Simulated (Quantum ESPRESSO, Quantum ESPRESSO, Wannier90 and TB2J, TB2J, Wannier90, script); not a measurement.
## TiCo3: a test of exchange couplings that could not be completed

Aim: exchange couplings of TiCo3 from a Wannier model, and a test of them on the energies of other orders.

Calculated with Quantum ESPRESSO, Wannier90 and TB2J; PBE, plane waves, collinear spins.

**1. The starting structure**

It takes space group Pm-3m (No. 221, cubic). Conventional cell: a = 3.571 Å, b = 3.571 Å, c = 3.571 Å, α = 90.00°, β = 90.00°, γ = 90.00°. Nearest to Ti lie 12 Co at 2.53 Å. Co has 4 Ti at 2.53 Å and 8 Co at 2.53 Å nearest. Farther neighbours are not listed.

The cell is taken from the Crystallography Open Database. 

**2. Self-consistent run**

Isotropic couplings come from the two spin channels of a collinear state, so this run has no spin–orbit coupling. It also sets the energy scale for the windows.

Starting order: parallel moments.

The input, scf.in:

```
&control
  calculation = 'scf', prefix = 'w', outdir = './tmp', pseudo_dir = './pseudo'
/
&system
  ibrav = 0, nat = 4, ntyp = 2
  ecutwfc = 82
  occupations = 'smearing', smearing = 'fd', degauss = 0.003675
  nbnd = 55
  nspin = 2
  starting_magnetization(2) = 0.176
/
&electrons
  conv_thr = 1e-09, mixing_beta = 0.4, mixing_mode = 'plain', electron_maxstep = 100
/
CELL_PARAMETERS angstrom
 3.57100000 0.00000000 0.00000000
 0.00000000 3.57100000 0.00000000
 0.00000000 0.00000000 3.57100000
ATOMIC_SPECIES
 Ti 1.0 Ti.upf
 Co 1.0 Co.upf
ATOMIC_POSITIONS crystal
 Ti 0.00000000 0.00000000 0.00000000
 Co 0.00000000 0.50000000 0.50000000
 Co 0.50000000 0.00000000 0.50000000
 Co 0.50000000 0.50000000 0.00000000
K_POINTS automatic
 6 6 6 0 0 0
```

Command:

```console
> OMP_NUM_THREADS=1 mpirun -n 4 pw.x -nk 4 -in scf.in > scf.out
```

Numbers of over 12 decimals in the logs are rounded to 6 here.

Log:

```text
[excerpt: banner, timings and solver notes left out]
Program PWSCF v.7.5 starts
     bravais-lattice index     =            0
     lattice parameter (alat)  =       6.7482  a.u.
     unit-cell volume          =     307.3025 (a.u.)^3
     number of atoms/cell      =            4
     number of atomic types    =            2
     number of electrons       =        63.00
     number of Kohn-Sham states=           55
     kinetic-energy cutoff     =      82.0000  Ry
     charge density cutoff     =     328.0000  Ry
     scf convergence threshold =      1.0E-09
     mixing beta               =       0.4000
     number of iterations used =            8  plain     mixing
     Exchange-correlation= PBE
                           (   1   4   3   4   0   0   0)
     celldm(1)=   6.748212  celldm(2)=   0.000000  celldm(3)=   0.000000
     celldm(4)=   0.000000  celldm(5)=   0.000000  celldm(6)=   0.000000
     crystal axes: (cart. coord. in units of alat)
               a(1) = (   1.000000   0.000000   0.000000 )
               a(2) = (   0.000000   1.000000   0.000000 )
               a(3) = (   0.000000   0.000000   1.000000 )
     reciprocal axes: (cart. coord. in units 2 pi/alat)
               b(1) = (  1.000000  0.000000  0.000000 )
               b(2) = (  0.000000  1.000000  0.000000 )
               b(3) = (  0.000000  0.000000  1.000000 )
     PseudoPot. # 1 for Ti read from file:
     ./pseudo/Ti.upf
     Pseudo is Norm-conserving + core correction, Zval = 12.0
     Generated using ONCVPSP code by D. R. Hamann
     PseudoPot. # 2 for Co read from file:
     ./pseudo/Co.upf
     Pseudo is Norm-conserving + core correction, Zval = 17.0
     Generated using ONCVPSP code by D. R. Hamann
     atomic species   valence    mass     pseudopotential
     Ti               12.00     1.00000     Ti( 1.00)
     Co               17.00     1.00000     Co( 1.00)
     Starting magnetic structure
     atomic species   magnetization
     Ti              0.000
     Co              0.176
     48 Sym. Ops., with inversion, found
   Cartesian axes
     site n.     atom                  positions (alat units)
         1        Ti     tau(   1) = (   0.0000000   0.0000000   0.0000000  )
         2        Co     tau(   2) = (   0.0000000   0.5000000   0.5000000  )
         3        Co     tau(   3) = (   0.5000000   0.0000000   0.5000000  )
[... cut ...]
    17.7664  17.9634  17.9767  18.0640  18.1451  18.2121  18.2334  18.5882
    19.7872  20.5245  20.6152  21.0087  21.0546  21.8062  22.6702  23.2243
    27.0708  27.4888  28.8714  30.0906  36.9715  36.9976  37.8983  38.6710
    38.9566  40.4065  40.8354  41.1136  42.3290  43.0580  43.8197
          k = 0.3333-0.5000-0.5000 (  3844 PWs)   bands (ev):
   -75.4439 -75.4439 -75.4439 -38.8059 -38.7949 -38.7760 -38.7760 -38.6290
   -38.6290 -38.6179 -38.5873 -38.5728 -37.8367 -14.1861 -14.1861 -14.1742
    14.6004  14.6823  14.6823  15.4573  17.5567  17.5567  17.6826  17.7855
    17.9387  17.9986  17.9986  18.0638  18.1929  18.5029  18.5029  18.5169
    19.6947  20.5519  20.5519  21.0974  21.0974  21.6095  22.0124  22.5326
    27.4952  27.6863  27.6863  29.0494  37.8189  37.8189  38.3270  38.6895
    40.6129  40.6129  41.2108  42.1078  42.1679  43.8600  44.4648
          k =-0.5000-0.5000-0.5000 (  3840 PWs)   bands (ev):
   -75.4438 -75.4438 -75.4438 -38.8204 -38.7877 -38.7877 -38.7877 -38.6180
   -38.6180 -38.6180 -38.5729 -38.5729 -37.8438 -14.1826 -14.1826 -14.1826
    14.5085  14.5085  14.5085  15.3512  17.6581  17.6581  17.6581  17.9563
    17.9563  17.9563  18.0548  18.0548  18.5476  19.3467  19.3467  19.3467
    19.8473  19.8473  19.8473  21.1853  21.1853  21.1853  21.8250  21.8250
    27.1394  27.1394  27.1394  28.3950  38.6050  38.6050  38.6050  39.1217
    41.8438  41.8438  41.8438  42.9384  42.9384  45.0101  45.0101
     the Fermi energy is    18.8338 ev
!    total energy              =   -1036.99954283 Ry
     estimated scf accuracy    <          8.3E-10 Ry
     smearing contrib. (-TS)   =      -0.00248068 Ry
     internal energy E=F+TS    =   -1036.99706215 Ry
     The total energy is F=E-TS. E is the sum of the following terms:
     one-electron contribution =    -427.93105131 Ry
     hartree contribution      =     257.12849075 Ry
     xc contribution           =    -185.77627404 Ry
     ewald contribution        =    -680.41822755 Ry
     total magnetization       =     2.71 Bohr mag/cell
     absolute magnetization    =     4.01 Bohr mag/cell
     convergence has been achieved in  13 iterations
     XML data file, charge density, pseudopotentials, collected wavefunctions
     Called by init_run:
     Called by electrons:
     Called by c_bands:
     Called by *egterg:
     Called by h_psi:
                                        0.00s GPU  (     415 calls)
     General routines
     Parallel routines
=------------------------------------------------------------------------------=
   JOB DONE.
=------------------------------------------------------------------------------=
=------------------------------------------------------------------------------=
   JOB DONE.
=------------------------------------------------------------------------------=
```

Run time: 57 s. Hardware: 4 MPI ranks of Intel Xeon at 2.70GHz, shared host; 3.8 min of CPU time.

Numbers from this step:

- Fermi energy: 18.83 eV
- magnetization: 2.71 μB
- absolute magnetization: 4.01 μB

Spin moment in the sphere by atom:

| atom | spin moment in the sphere (μB) |
| --- | --- |
| Ti1 | -0.38 |
| Co2 | 1.11 |
| Co3 | 1.11 |
| Co4 | 1.11 |

The run ends ferrimagnetic, in the typed pattern.

**3. States on the Wannier mesh**

This interface needs every point of a uniform mesh, without symmetry, and many empty states for the outer window.

The input, nscf.in:

```
&control
  calculation = 'nscf', prefix = 'w', outdir = './tmp', pseudo_dir = './pseudo', verbosity = 'low'
/
&system
  ibrav = 0, nat = 4, ntyp = 2
  ecutwfc = 82
  occupations = 'smearing', smearing = 'fd', degauss = 0.003675
  nbnd = 90
  nspin = 2
  starting_magnetization(2) = 0.176
  nosym = .true., noinv = .true.
/
&electrons
  conv_thr = 1e-09, mixing_beta = 0.4, mixing_mode = 'plain', electron_maxstep = 100, diago_full_acc = .true.
/
CELL_PARAMETERS angstrom
 3.57100000 0.00000000 0.00000000
 0.00000000 3.57100000 0.00000000
 0.00000000 0.00000000 3.57100000
ATOMIC_SPECIES
 Ti 1.0 Ti.upf
 Co 1.0 Co.upf
ATOMIC_POSITIONS crystal
 Ti 0.00000000 0.00000000 0.00000000
 Co 0.00000000 0.50000000 0.50000000
 Co 0.50000000 0.00000000 0.50000000
 Co 0.50000000 0.50000000 0.00000000
K_POINTS crystal
64
 0.0000000000 0.0000000000 0.0000000000 0.01562500
 0.0000000000 0.0000000000 0.2500000000 0.01562500
 0.0000000000 0.0000000000 0.5000000000 0.01562500
 ... (the rest of the uniform mesh)
```

Command:

```console
> OMP_NUM_THREADS=1 mpirun -n 4 pw.x -nk 4 -in nscf.in > nscf.out
```

Log:

```text
[excerpt: banner, timings and solver notes left out]
[banner, memory and clock lines left out]
     bravais-lattice index     =            0
     lattice parameter (alat)  =       6.7482  a.u.
     unit-cell volume          =     307.3025 (a.u.)^3
     number of atoms/cell      =            4
     number of atomic types    =            2
     number of electrons       =        63.00
     number of Kohn-Sham states=           90
     kinetic-energy cutoff     =      82.0000  Ry
     charge density cutoff     =     328.0000  Ry
[...]
new r_m :   0.2917 (alat units)  1.9683 (a.u.) for type    2
     The potential is recalculated from file :
     ./tmp/w.save/charge-density
     Starting wfcs are   40 randomized atomic wfcs +   50 random wfcs
     Band Structure Calculation
     End of band structure calculation
     Number of k-points >= 100: set verbosity='high' to print the bands.
     the Fermi energy is    18.8331 ev
     (compare with:    18.8338 eV, computed in scf)
     XML data file, pseudopotentials, collected wavefunctions
                                        0.00s GPU  (    1252 calls)
                                        0.00s GPU  (    1252 calls)
```

The job ended after 2.6 min (4 MPI ranks; 11 min of CPU time).

**4. The interface to Wannier90, spin up**

Overlaps and projections are written for Wannier90; the same call with spin_component = 'down' serves the other channel.

The input, pw2wan.in:

```
&inputpp
  outdir = './tmp', prefix = 'w', seedname = 'w_up'
  write_mmn = .true., write_amn = .true., spin_component = 'up'
/
```

Command:

```console
> OMP_NUM_THREADS=1 mpirun -n 4 pw2wannier90.x -in pw2wan.in > pw2wannier90_up.out
```

Log:

```text
[excerpt: banner, timings and solver notes left out]
[banner, memory and clock lines left out]
     Reading nscf_save data
     ./tmp/w.save/
     IMPORTANT: XC functional enforced from input :
     Exchange-correlation= PBE
                           (   1   4   3   4   0   0   0)
     Any further DFT definition will be discarded
     Please, verify this is what you really want
     Reading collected, re-writing distributed wavefunctions
      Spin CASE ( up )
  Wannier mode is: standalone
  -----------------
  *** Reading nnkp
  -----------------
[...]
[... cut ...]
    0.500000    0.500000    0.000000  2  4  1    1.000000
    0.500000    0.500000    0.000000  2  5  1    1.000000
  Reading data about k-point neighbours
  All neighbours are found
  Opening pp-files
  *** Compute  A projections
  Number of local k points =      128
  AMN calculated
  ---------------
  *** Compute  M
  ---------------
  Number of local k points =      128
  MMN calculated
  *** Orbital terms are not computed
  *** SHC terms are not computed
  ----------------
  *** Write bands
  ----------------
  *** Plot info is not printed
  *** Parity info is not printed
  ------------
  *** Stop pp
  ------------
     Internal routines:
     Internal routines:
```

Elapsed: 31 s, on 4 MPI ranks; 1.9 min of CPU time.

**5. Subspace and localisation, spin up**

Wannier90 first disentangles the subspace, then fixes the gauge.

The input, w_up.win:

```
num_wann = 36
num_bands = 74
exclude_bands = 1-16
dis_win_max = 72.89
dis_froz_max = 21.83
dis_num_iter = 200
dis_conv_tol = 1e-7
dis_mix_ratio = 0.8
num_iter = 100
conv_tol = 1e-6
conv_window = 4
num_print_cycles = 50
guiding_centres = true
write_hr = true
write_xyz = true
begin projections
f=0.000000,0.000000,0.000000:s;p;d
f=0.000000,0.500000,0.500000:s;p;d
f=0.500000,0.000000,0.500000:s;p;d
f=0.500000,0.500000,0.000000:s;p;d
end projections
begin unit_cell_cart
ang
 3.57100000 0.00000000 0.00000000
 0.00000000 3.57100000 0.00000000
 0.00000000 0.00000000 3.57100000
end unit_cell_cart
begin atoms_frac
Ti 0.00000000 0.00000000 0.00000000
Co 0.00000000 0.50000000 0.50000000
Co 0.50000000 0.00000000 0.50000000
Co 0.50000000 0.50000000 0.00000000
end atoms_frac
mp_grid = 4 4 4
begin kpoints
 0.0000000000 0.0000000000 0.0000000000
 0.0000000000 0.0000000000 0.2500000000
 0.0000000000 0.0000000000 0.5000000000
 ... (the rest of the uniform mesh)
end kpoints
```

Command:

```console
> OMP_NUM_THREADS=1 mpirun -n 4 wannier90.x w_up > wannier90_up.out
```

Log:

```text
[excerpt: banners, tables of k-points and intermediate centres left out]
                                    SYSTEM
                                    ------
                              Lattice Vectors (Ang)
                    a_1     3.571000   0.000000   0.000000
                    a_2     0.000000   3.571000   0.000000
                    a_3     0.000000   0.000000   3.571000
                   Unit Cell Volume:      45.53754  (Ang^3)
                        Reciprocal-Space Vectors (Ang^-1)
                    b_1     1.759503   0.000000   0.000000
[...]
 All done: wannier90 exiting
```

Hardware: 4 MPI ranks.

Read from the output:

| Property | Result |
| --- | --- |
| gauge-invariant spread | 20.12 Å² |
| diagonal spread | 0.01031 Å² |
| off-diagonal spread | 11.70 Å² |
| total spread | 31.83 Å² |

Interpolated by postw90 (geninterp) along a path through the zone, the model misses the run's bands near the Fermi energy by 7.5 meV r.m.s. (43 meV at most).

**6. Wannier90, spin down**

w_dn.win is the same file as w_up.win; the overlaps are those of the other spin channel.

Command:

```console
> OMP_NUM_THREADS=1 mpirun -n 4 wannier90.x w_dn > wannier90_dn.out
```

Log:

```text
[excerpt: banners, tables of k-points and intermediate centres left out]
                                    SYSTEM
                                    ------
                              Lattice Vectors (Ang)
                    a_1     3.571000   0.000000   0.000000
                    a_2     0.000000   3.571000   0.000000
                    a_3     0.000000   0.000000   3.571000
                   Unit Cell Volume:      45.53754  (Ang^3)
                        Reciprocal-Space Vectors (Ang^-1)
                    b_1     1.759503   0.000000   0.000000
[...]
 All done: wannier90 exiting
```

Hardware: 4 MPI ranks.

This step gave:

- gauge-invariant spread: 20.30 Å²
- diagonal spread: 8.19e-4 Å²
- off-diagonal spread: 11.19 Å²
- total spread: 31.50 Å²

Interpolated by postw90 (geninterp) along a path through the zone, the model misses the run's bands near the Fermi energy by 4.6 meV r.m.s. (31 meV at most).

**7. Couplings by TB2J**

Command:

```console
> OMP_NUM_THREADS=1 wann2J.py --posfile POSCAR --efermi 18.8338 --kmesh 7 7 7 --elements Co --prefix_up w_up --prefix_down w_dn --emin -9.5 --nz 60 --rcut 8 --np 1 --output_path TB2J_results > tb2j.out
```

Log:

```text
TB2J version 0.9.22
Copyright (C) 2018-2026  TB2J group.
This software is distributed with the 2-Clause BSD License, without any warranty. For more details, see the LICENSE file delivered with this software.
Reading atomic structure from file ./POSCAR.
Reading Wannier90 hamiltonian: spin up.
Reading Wannier90 hamiltonian: spin down.
Starting to calculate exchange.
Using CPU for calculation.
starting to prepare eigenvalues and eigenvectors for 343 k-points...
Finished preparing eigenvalues and eigenvectors.
starting to prepare eigenvalues and eigenvectors for 343 k-points...
Finished preparing eigenvalues and eigenvectors.
A gap is found at -8.793608, set emin to it.
Green's function Calculation started.
All calculation finished. The results are in TB2J_results directory.
```

The first shells as TB2J gives them (meV; mean, least and largest), not tested:

| pair | distance (Å) | pairs | mean | least | largest |
| --- | --- | --- | --- | --- | --- |
| Co-Co | 2.525 | 24 | 5.77 | 4.19 | 7.79 |
| Co-Co | 3.571 | 18 | 2.29 | 2.04 | 2.91 |
| Co-Co | 4.374 | 48 | 0.644 | 0.575 | 0.724 |
| Co-Co | 5.050 | 36 | 0.0407 | -0.375 | 0.681 |
| Co-Co | 5.646 | 48 | 0.183 | 0.131 | 0.213 |

(Part 1 of 2 ends here.)

[Logs and program files are shortened in this print: banners, set-up blocks, solver, clock and traceback lines can be left out without a mark of their own.]

[Logs are printed without paths, hosts, clocks, repeated set-up lines and the standing remarks that a program may print on its own settings, such as how far it seeks lower states.]

[Hosts, paths, dates, database ids (printed as entryN), source tags and the programs' standing remarks are cut or masked in the printed files.]

[Where a cell is said to come from a database of computed structures, the database is the Materials Project.]

[Lattice constants of own cells that a recipe calls measured were typed without a cited source.]
